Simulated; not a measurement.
Entries from a set of simulations; values are calculated unless marked as measured.

```json
{"subject": "From LDA to G0W0: CaTiO3 (I4/mcm)", "lattice_ang": [[-2.7492, 2.7492, 3.8914], [2.7492, -2.7492, 3.8914], [2.7492, 2.7492, -3.8914]], "atoms": [["Ca", 0.75, 0.25, 0.5], ["Ca", 0.25, 0.75, 0.5], ["Ti", 0.0, 0.0, 0.0], ["Ti", 0.5, 0.5, 0.0], ["O", 0.25, 0.25, 0.0], ["O", 0.75, 0.75, 0.0], ["O", 0.7284, 0.2284, 0.9568], ["O", 0.2284, 0.2716, 0.5], ["O", 0.2716, 0.7716, 0.0432], ["O", 0.7716, 0.7284, 0.5]], "method": "DFT, LDA, plane waves, PAW (and 1 further level or step)", "program": "unnamed code", "settings_of_one_run": "cutoff 420 eV, 6×6×6 k-mesh, smearing width 0.02 eV, default PAW", "cost": "2 runs, 35 s in all on 1 × NVIDIA H100 80GB HBM3 (shared by 3 runs) with 3 threads of AMD EPYC 7R13 (Zen 3), shared host (the runs of this entry)", "notes": "The cell and positions come from the Crystallography Open Database and are kept as given unless a step says otherwise.", "results": {"lda_gap_over_mesh_and_path": "1.860 eV, from k = (0.000, 0.000, 0.100) to k = Γ", "g0w0_lda_gap_over_12_of_13_irreducible_mesh_points": "3.604 eV, direct, at k = Γ", "gw_settings": "4×4×4 mesh, 755 empty bands, screening to 200 eV", "known_limits": "finite bands, screening cutoff and k mesh; no spin-orbit coupling in G0W0"}}
```

[Paths, hosts, dates, memory and timing lines, banners, echoed tables and standing remarks are left out of the program output.]

[Logs are printed without paths, hosts, clocks, repeated set-up lines and the standing remarks that a program may print on its own settings, such as how far it seeks lower states.]

[Runs of the session that timed out or met a known fault of the program may be left out.]

[Cells called generated may have been cut or substituted from an entry of the Crystallography Open Database or the Materials Project.]

[Hosts, paths, dates, database ids (printed as entryN), source tags and the programs' standing remarks are cut or masked in the printed files.]
